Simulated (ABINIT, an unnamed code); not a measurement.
**TePb (Fm-3m): elastic constants by linear response**

How stiff is TePb (Fm-3m), and how do its ions respond?

Program: ABINIT 10.8.3. Level of theory: DFT LDA, scalar-relativistic, plane waves, PseudoDojo norm-conserving pseudopotentials. Results are calculated unless marked as measured.

Experimental background.

“Correlated local dipoles in PbTe” (2017, arxiv:1709.02863) reports for PbTe, rocksalt, by single-crystal x-ray diffraction (melt-grown single-crystal fragment, about 42 um across, 125 K): lattice constant a (cubic lattice constant a at 125 K) 6.4397 ± 0.0001 Å.

“Lattice Properties of PbX (X = S, Se, Te): Experimental Studies and ab initio Calculations Including Spin-Orbit Effects” (2008, arxiv:0808.3152) quotes from earlier work for PbTe, rock salt (bulk crystal, 5 K): infrared mode (TO at Gamma) 18 cm⁻¹ [soft, strongly anharmonic mode near a ferroelectric instability].

## (1) The starting structure

It takes space group Fm-3m (No. 225, cubic). Conventional cell: a = 6.462 Å, b = 6.462 Å, c = 6.462 Å, α = 90.00°, β = 90.00°, γ = 90.00°. Nearest to Te lie 6 Pb at 3.23 Å. Nearest to Pb lie 6 Te at 3.23 Å. Farther neighbours and most contacts between anions are not listed.

## (2) A probe with smearing

A first run with smearing and empty bands tells whether the crystal has a gap, which decides between fixed occupations and smearing later on.

Contents of probe.abi:

```
# ground state
tolvrs 1.0d-08
prtden 1
prtwf 1

# basis, mesh and filling
ecut 42.0
ecutsm 3.0
ngkpt 6 6 6
nshiftk 1
shiftk 0.0 0.0 0.0
istwfk *1
occopt 7
tsmear 0.005
nband 23
nstep 100
diemac 9.0
prtebands 0
prtgsr 0

# cell and atoms
acell 3*1.0 Angstrom
rprim 
    -3.231 0.0 3.231
    0.0 3.231 3.231
    -3.231 3.231 0.0
ntypat 2
znucl 52 82
natom 2
typat 1 2
xred 
    0.5 0.5 0.5
    0.0 0.0 0.0
pp_dirpath "./pseudo"
pseudos "Te.upf, Pb.upf"
```

Started as:

```bash
OMP_NUM_THREADS=1 mpirun -n 8 abinit probe.abi > probe.log
```

Numbers of over 12 decimals in the logs are rounded to 6 here.

probe.abo, the main output file:

```text
[banners, grids, parts of the stress and lines that vanish by symmetry left out]
- input  file    -> probe.abi
- output file    -> probe.abo
- root for input  files -> probei
[...]
Symmetries : space group Fm -3 m (#225); Bravais cF (face-center cubic)
[...]
mpw =        5961          nfft =      157464          nkpt =          16
[...]
== DATASET  1 ==================================================================
[...]
cutoff_energies: {ecut:  42.0, pawecutdg:  -1.0, }
[...]
ETOT  1  -174.81683430444    -1.748E+02 1.353E-01 1.124E+02
 ETOT  2  -174.91724647956    -1.004E-01 4.818E-03 2.883E+01
 ETOT  3  -174.91952119286    -2.275E-03 2.618E-03 2.783E-01
 ETOT  4  -174.91954448144    -2.329E-05 8.963E-04 9.398E-03
 ETOT  5  -174.91954563463    -1.153E-06 1.376E-03 1.386E-03
 ETOT  6  -174.91954576907    -1.344E-07 3.511E-04 4.355E-05
 ETOT  7  -174.91954577346    -4.395E-09 5.031E-04 3.242E-06
 ETOT  8  -174.91954577390    -4.408E-10 1.563E-04 3.753E-09
 At SCF step    8       vres2   =  3.75E-09 < tolvrs=  1.00E-08 =>converged.
[...]
sigma(1 1)=  5.73581659E-05  sigma(3 2)=  0.00000000E+00
  sigma(2 2)=  5.73581659E-05  sigma(3 1)=  0.00000000E+00
  sigma(3 3)=  5.73581659E-05  sigma(2 1)=  0.00000000E+00
[...]
convergence: {deltae: -4.408E-10, res2:  3.753E-09, residm:  1.563E-04, diffor: null, }
etotal    :  -1.74919546E+02
[...]
sigma(1 1)=  5.73581659E-05  sigma(3 2)=  0.00000000E+00
  sigma(2 2)=  5.73581659E-05  sigma(3 1)=  0.00000000E+00
  sigma(3 3)=  5.73581659E-05  sigma(2 1)=  0.00000000E+00
[...]
- sigma(1 1)=  1.68753550E+00  sigma(3 2)=  0.00000000E+00
- sigma(2 2)=  1.68753550E+00  sigma(3 1)=  0.00000000E+00
- sigma(3 3)=  1.68753550E+00  sigma(2 1)=  0.00000000E+00
[...]
fcart     -0.0000000000E+00 -0.0000000000E+00 -0.0000000000E+00
           strten      5.7358165935E-05  5.7358165935E-05  5.7358165935E-05
================================================================================

[key lines of the parts left out:]
pressure_GPa:  -1.6875E+00
```

Run time: 10 s. Hardware: 8 MPI ranks of Arm Neoverse V2, shared host; 80 s of CPU time.

Read from the output:

```yaml
volume_per_atom: 33.73 Å³
pressure: -1.688 GPa
gap_on_the_k_mesh: 0.6555 eV
```

A gap of 0.66 eV opens on this mesh, so the crystal is taken as an insulator.

## (3) Relaxation

The harmonic expansion needs vanishing forces, and a free crystal bears no stress, so cell and atoms are brought to rest. Stress is more sensitive to the basis than forces are: the last 3 Ha under the cutoff are smoothed with ecutsm.

Contents of relax.abi:

```
# relaxation
ionmov 2
optcell 2
dilatmx 1.08
ntime 40
tolmxf 1.0d-05
tolvrs 1.0d-14
prtwf 0
prtden 0
chksymtnons 0

# basis, mesh and filling
ecut 42.0
ecutsm 3.0
ngkpt 6 6 6
nshiftk 1
shiftk 0.0 0.0 0.0
istwfk *1
occopt 1
nband 15
nstep 100
diemac 9.0
prtebands 0
prtgsr 0

# cell and atoms
acell 3*1.0 Angstrom
rprim 
    -3.231 0.0 3.231
    0.0 3.231 3.231
    -3.231 3.231 0.0
ntypat 2
znucl 52 82
natom 2
typat 1 2
xred 
    0.5 0.5 0.5
    0.0 0.0 0.0
pp_dirpath "./pseudo"
pseudos "Te.upf, Pb.upf"
```

Started as:

```bash
OMP_NUM_THREADS=1 mpirun -n 8 abinit relax.abi > relax.log
```

relax.abo, the main output file:

```text
[banners, grids, parts of the stress and lines that vanish by symmetry left out]
- input  file    -> relax.abi
- output file    -> relax.abo
- root for input  files -> relaxi
[...]
Symmetries : space group Fm -3 m (#225); Bravais cF (face-center cubic)
[...]
mpw =        7495          nfft =      216000          nkpt =          16
[...]
== DATASET  1 ==================================================================
[...]
cutoff_energies: {ecut:  42.0, pawecutdg:  -1.0, }
[...]
ETOT  1  -173.57128816606    -1.736E+02 8.062E-01 8.421E+02
 ETOT  2  -174.84673574228    -1.275E+00 1.356E-02 1.007E+03
 ETOT  3  -174.90474022498    -5.800E-02 3.160E-02 7.934E+01
 ETOT  4  -174.91509353080    -1.035E-02 1.268E-03 6.502E+01
 ETOT  5  -174.91681218291    -1.719E-03 8.072E-05 4.271E+01
[...]
At SCF step   20       vres2   =  1.22E-15 < tolvrs=  1.00E-14 =>converged.
[...]
sigma(1 1)=  5.73653811E-05  sigma(3 2)=  0.00000000E+00
  sigma(2 2)=  5.73653811E-05  sigma(3 1)=  0.00000000E+00
  sigma(3 3)=  5.73653811E-05  sigma(2 1)=  0.00000000E+00
[...]
convergence: {deltae:  3.382E-12, res2:  1.217E-15, residm:  3.293E-15, diffor: null, }
etotal    :  -1.74919546E+02
[...]
ETOT  1  -174.91899949200    -1.749E+02 7.496E-07 1.300E+01
[...]
At SCF step   12       vres2   =  1.20E-15 < tolvrs=  1.00E-14 =>converged.
[...]
sigma(1 1)=  5.00312750E-05  sigma(3 2)=  0.00000000E+00
  sigma(2 2)=  5.00312750E-05  sigma(3 1)=  0.00000000E+00
  sigma(3 3)=  5.00312750E-05  sigma(2 1)=  0.00000000E+00
[...]
convergence: {deltae:  1.830E-11, res2:  1.200E-15, residm:  4.044E-17, diffor: null, }
etotal    :  -1.74919672E+02
[...]
ETOT  1  -174.89275945414    -1.749E+02 1.179E-04 5.399E+02
[...]
At SCF step   13       vres2   =  2.90E-15 < tolvrs=  1.00E-14 =>converged.
[...]
sigma(1 1)= -3.12326634E-06  sigma(3 2)=  0.00000000E+00
  sigma(2 2)= -3.12326634E-06  sigma(3 1)=  0.00000000E+00
  sigma(3 3)= -3.12326634E-06  sigma(2 1)=  0.00000000E+00
[...]
convergence: {deltae: -2.956E-12, res2:  2.899E-15, residm:  3.076E-16, diffor: null, }
etotal    :  -1.74920041E+02
[...]
ETOT  1  -174.91995108738    -1.749E+02 4.712E-09 1.805E+00
[...]
At SCF step   11       vres2   =  7.20E-15 < tolvrs=  1.00E-14 =>converged.
[...]
sigma(1 1)=  1.50049389E-07  sigma(3 2)=  0.00000000E+00
  sigma(2 2)=  1.50049389E-07  sigma(3 1)=  0.00000000E+00
  sigma(3 3)=  1.50049389E-07  sigma(2 1)=  0.00000000E+00
[...]
convergence: {deltae: -4.178E-12, res2:  7.203E-15, residm:  1.425E-16, diffor: null, }
etotal    :  -1.74920042E+02
[...]
ETOT  1  -174.92004198964    -1.749E+02 7.136E-11 3.800E-03
[...]
ETOT  8  -174.92004218146     2.328E-11 3.032E-16 6.731E-14
 ETOT  9  -174.92004218147    -1.313E-11 3.973E-17 2.252E-16
 At SCF step    9       vres2   =  2.25E-16 < tolvrs=  1.00E-14 =>converged.
[...]
sigma(1 1)=  4.08902169E-10  sigma(3 2)=  0.00000000E+00
  sigma(2 2)=  4.08902171E-10  sigma(3 1)=  0.00000000E+00
  sigma(3 3)=  4.08902162E-10  sigma(2 1)=  0.00000000E+00
[...]
convergence: {deltae: -1.313E-11, res2:  2.252E-16, residm:  3.973E-17, diffor: null, }
etotal    :  -1.74920042E+02
[...]
At Broyd/MD step   5, gradients are converged :
[...]
sigma(1 1)=  4.08902169E-10  sigma(3 2)=  0.00000000E+00
  sigma(2 2)=  4.08902171E-10  sigma(3 1)=  0.00000000E+00
  sigma(3 3)=  4.08902162E-10  sigma(2 1)=  0.00000000E+00
[...]
- sigma(1 1)=  1.20303172E-05  sigma(3 2)=  0.00000000E+00
- sigma(2 2)=  1.20303172E-05  sigma(3 1)=  0.00000000E+00
- sigma(3 3)=  1.20303170E-05  sigma(2 1)=  0.00000000E+00
[...]
fcart     -0.0000000000E+00 -0.0000000000E+00 -0.0000000000E+00
           strten      4.0890216907E-10  4.0890217080E-10  4.0890216213E-10
================================================================================

[key lines of the parts left out:]
pressure_GPa:  -1.2030E-05
Total energy (etotal) [Ha]= -1.74920042181474E+02
```

The job ended after 53 s (8 MPI ranks; 7 min of CPU time).

Relaxation path:

```tsv
step	energy less that of the first step (eV)	largest force (eV/Å)	volume (Å³)
1	0.0000	0.0000	67.46
2	-0.0034	0.0000	67.11
3	-0.0135	0.0000	64.86
4	-0.0135	0.0000	64.99
5	-0.0135	0.0000	64.98
```

```tsv
conventional cell, symmetrised	before	after	change
a (Å)	6.462	6.382	-1.2 %
b (Å)	6.462	6.382	-1.2 %
c (Å)	6.462	6.382	-1.2 %
volume (Å³/atom)	33.73	32.49	-3.7 %
```

The relaxed structure:

```
Te Pb
1.0
    -3.19096    0.00000    3.19096
     0.00000    3.19096    3.19096
    -3.19096    3.19096    0.00000
Te Pb
1 1
Direct
  0.50000 0.50000 0.50000
  0.00000 0.00000 0.00000
```

This step gave:

| Property | Result |
| --- | --- |
| volume per atom | 32.49 Å³ |
| pressure | -1.20e-5 GPa |

The volume changes by -3.7 % in this run and stands -3.7 % from the first cell.

## (4) Ground state

The response is built on these wavefunctions, so the potential is converged far more tightly than an energy would need. ecutsm smooths the kinetic energy at the cutoff, which the strain response needs since the basis changes with the cell.

Contents of gs.abi:

```
# ground state
tolvrs 1.0d-16
prtden 1
prtwf 1

# basis, mesh and filling
ecut 42.0
ecutsm 3.0
ngkpt 6 6 6
nshiftk 1
shiftk 0.0 0.0 0.0
istwfk *1
occopt 1
nband 15
nstep 100
diemac 9.0
prtebands 0
prtgsr 0

# cell and atoms
acell 3*1.0 Angstrom
rprim 
    -3.190964088 0.0 3.190964088
    0.0 3.190964088 3.190964088
    -3.190964088 3.190964088 0.0
ntypat 2
znucl 52 82
natom 2
typat 1 2
xred 
    0.5 0.5 0.5
    0.0 0.0 0.0
pp_dirpath "./pseudo"
pseudos "Te.upf, Pb.upf"
```

Started as:

```bash
OMP_NUM_THREADS=1 mpirun -n 8 abinit gs.abi > gs.log
```

gs.abo, the main output file:

```text
[banners, grids, parts of the stress and lines that vanish by symmetry left out]
- input  file    -> gs.abi
- output file    -> gs.abo
- root for input  files -> gsi
[...]
Symmetries : space group Fm -3 m (#225); Bravais cF (face-center cubic)
[...]
mpw =        5769          nfft =      125000          nkpt =          16
[...]
== DATASET  1 ==================================================================
[...]
cutoff_energies: {ecut:  42.0, pawecutdg:  -1.0, }
[...]
ETOT  1  -173.77293216123    -1.738E+02 5.624E-01 2.245E+02
 ETOT  2  -174.89886331121    -1.126E+00 6.848E-03 1.699E+02
 ETOT  3  -174.91781265141    -1.895E-02 1.940E-04 1.824E+01
 ETOT  4  -174.92002622118    -2.214E-03 6.657E-05 1.692E-01
 ETOT  5  -174.92003129052    -5.069E-06 6.660E-06 7.653E-02
[...]
ETOT 22  -174.92004217722    -8.470E-12 1.762E-14 4.767E-16
 ETOT 23  -174.92004217722    -1.137E-12 2.833E-15 2.295E-17
 At SCF step   23       vres2   =  2.30E-17 < tolvrs=  1.00E-16 =>converged.
[...]
sigma(1 1)=  2.77987668E-10  sigma(3 2)=  0.00000000E+00
  sigma(2 2)=  2.77987675E-10  sigma(3 1)=  0.00000000E+00
  sigma(3 3)=  2.77987669E-10  sigma(2 1)=  0.00000000E+00
[...]
convergence: {deltae: -1.137E-12, res2:  2.295E-17, residm:  2.833E-15, diffor: null, }
etotal    :  -1.74920042E+02
[...]
sigma(1 1)=  2.77987668E-10  sigma(3 2)=  0.00000000E+00
  sigma(2 2)=  2.77987675E-10  sigma(3 1)=  0.00000000E+00
  sigma(3 3)=  2.77987669E-10  sigma(2 1)=  0.00000000E+00
[...]
- sigma(1 1)=  8.17867955E-06  sigma(3 2)=  0.00000000E+00
- sigma(2 2)=  8.17867975E-06  sigma(3 1)=  0.00000000E+00
- sigma(3 3)=  8.17867960E-06  sigma(2 1)=  0.00000000E+00
[...]
fcart     -0.0000000000E+00 -0.0000000000E+00 -0.0000000000E+00
           strten      2.7798766761E-10  2.7798767455E-10  2.7798766934E-10
================================================================================

[key lines of the parts left out:]
pressure_GPa:  -8.1787E-06
```

Run time: 13 s. Hardware: 8 MPI ranks.

Read from the output:

```yaml
pressure: -8.18e-6 GPa
```

The cell stands at -8.2e-6 GPa, close enough for phonons.

## (5) Empty bands

Empty bands on the ground state's density check that the gap assumed so far is there in this cell.

Contents of gap.abi:

```
# empty bands on the ground state's density
iscf -2
getden_filepath "gso_DEN"
tolwfr 1.0d-12
nbdbuf 2
prtwf 0

# basis, mesh and filling
ecut 42.0
ecutsm 3.0
ngkpt 6 6 6
nshiftk 1
shiftk 0.0 0.0 0.0
istwfk *1
occopt 1
nband 19
nstep 100
diemac 9.0
prtebands 0
prtgsr 0

# cell and atoms
acell 3*1.0 Angstrom
rprim 
    -3.190964088 0.0 3.190964088
    0.0 3.190964088 3.190964088
    -3.190964088 3.190964088 0.0
ntypat 2
znucl 52 82
natom 2
typat 1 2
xred 
    0.5 0.5 0.5
    0.0 0.0 0.0
pp_dirpath "./pseudo"
pseudos "Te.upf, Pb.upf"
```

Started as:

```bash
OMP_NUM_THREADS=1 mpirun -n 8 abinit gap.abi > gap.log
```

gap.abo, the main output file:

```text
[banners, grids, parts of the stress and lines that vanish by symmetry left out]
- input  file    -> gap.abi
- output file    -> gap.abo
- root for input  files -> gapi
[...]
Symmetries : space group Fm -3 m (#225); Bravais cF (face-center cubic)
[...]
mpw =        5769          nfft =      125000          nkpt =          16
[...]
== DATASET  1 ==================================================================
[...]
cutoff_energies: {ecut:  42.0, pawecutdg:  -1.0, }
[...]
-outvars: echo values of variables after computation
            acell      1.8897261259E+00  1.8897261259E+00  1.8897261259E+00 Bohr
================================================================================
```

It took 5.8 s on 8 MPI ranks; 45 s of CPU time.

This step gave:

```
gap on the k-mesh : 0.5769 eV
```

In this cell the gap on the mesh is 0.58 eV, direct, so fixed occupations hold.

(Continued in part 2 of 3.)

[Host names and launcher messages were left out of these logs when they were recorded.]

[Logs are printed without paths, hosts, clocks, repeated set-up lines and the standing remarks that a program may print on its own settings, such as how far it seeks lower states.]

[Hosts, paths, dates, database ids (printed as entryN), source tags and the programs' standing remarks are cut or masked in the printed files.]
